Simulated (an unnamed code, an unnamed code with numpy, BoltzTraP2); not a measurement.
# NiWO4: Seebeck coefficient, 600 K against p-type doping, fitted and tested on a withheld row

System: NiWO4, 2 Ni, 2 W and 8 O in the cell, space group P2/c. Cell as run: a = 4.599, b = 5.661, c = 4.907 Å, angles 90.0, 90.0, 90.0°, 12 atoms. From the study “Band extrema and thermoelectric coefficients of NiWO4”.

Method: DFT LDA+U, scalar-relativistic, plane waves, PAW (unnamed code). Settings shared by all rows: cutoff 420 eV, Gaussian occupations. A second conduction valley lies only 0.014 eV higher, about kT at 300 K or less and within the error of the functional, so it shares the electrons and the place of the minimum is not settled. Semilocal functionals usually give gaps that are too small, and light masses that are too light along with them. Spin–orbit coupling is left out, which can shift and split bands of the heavier elements. The cell is held at the given size, where this functional leaves a pressure of -4.8 GPa; gaps, masses and elastic constants belong to that cell.

Boltzmann transport in rigid bands with a constant relaxation time, without phonon drag. Mean of the diagonal.

The table, with one value held back:

| p-type doping (cm⁻³) | Seebeck coefficient, 600 K (μV/K) |
| --- | --- |
| 1.000e17 | 1042.0 |
| 1.000e18 | 843.6 |
| 3.000e18 | 748.9 |
| 1.000e19 | 645.1 |
| 3.000e19 | 550.5 |
| 1.000e20 | ? |
| 3.000e20 | 352.3 |
| 1.000e21 | 249.0 |

**Question.** Choose a law, fit it, and give the withheld Seebeck coefficient, 600 K (p-type doping = 1.000e20 cm⁻³).

**Law.** For a non-degenerate semiconductor the Seebeck coefficient moves by (k/e) ln 10 = 198 μV/K for each decade of carriers, a straight line in log10 n. Only rows with |S| over 200 μV/K (a picked bound, near the onset of degeneracy) and past any maximum of |S| are used. In symbols, S = c0 + c1 log10 n, with Seebeck coefficient, 600 K in μV/K.

**Fit.** Least squares on 7 rows: the means are 19.0616 for log10 n and 633.057 for the value; the sums about the means are Sxx = 11.656 and Sxy = -2311.19. So c1 = Sxy/Sxx = -198.282 and c0 = 633.057 − c1 × 19.0616 = 4412.63.

| p-type doping (cm⁻³) | log10 n | computed | fit | computed − fit |
| --- | --- | --- | --- | --- |
| 1.000e17 | 17 | 1042.0 | 1041.84 | 0.16 |
| 1.000e18 | 18 | 843.6 | 843.55 | 0.05 |
| 3.000e18 | 18.477 | 748.9 | 748.97 | -0.07 |
| 1.000e19 | 19 | 645.1 | 645.27 | -0.17 |
| 3.000e19 | 19.477 | 550.5 | 550.69 | -0.19 |
| 3.000e20 | 20.477 | 352.3 | 352.41 | -0.11 |
| 1.000e21 | 21 | 249.0 | 248.71 | 0.29 |

The slope is -198 μV/K a decade, 100 % of the non-degenerate 198.

**Prediction.** At p-type doping = 1.000e20 cm⁻³, log10 n = 20, so the law predicts 446.99 μV/K. The computed value is 446.8 μV/K, 0.19 below the prediction (under 0.1 % of it). The row lies between fitted rows, so this is an interpolation. The miss is about equal to the rms residual of the fit, 0.17.

Measured cost of this study's runs, whether or not they are used above (unnamed code, LDA+U, spin-polarised, NiWO4, 12 atoms, cutoff 420 eV), all on 4 threads of Intel Xeon at 2.50GHz (Skylake/Cascade Lake), shared host:

| run | k-mesh | dense mesh | runs | wall time |
| --- | --- | --- | --- | --- |
| SCF | 4×4×4 | – | 1 | 65 s |
| relaxation of atoms | 6×4×6 | – | 1 | 13 min |
| SCF, dense-mesh levels and bands, from a saved state | 6×4×6 | 10×8×8 | 1 | 5.1 min |
| SCF and states at listed k-points, from a saved state | 6×4×6 | – | 3 | 1.7 to 4.1 min each |

Each time is that of one step. Some steps read the files of earlier runs, which need not all be listed here.

[Hosts, paths, dates, database ids (printed as entryN), source tags and the programs' standing remarks are cut or masked in the printed files.]
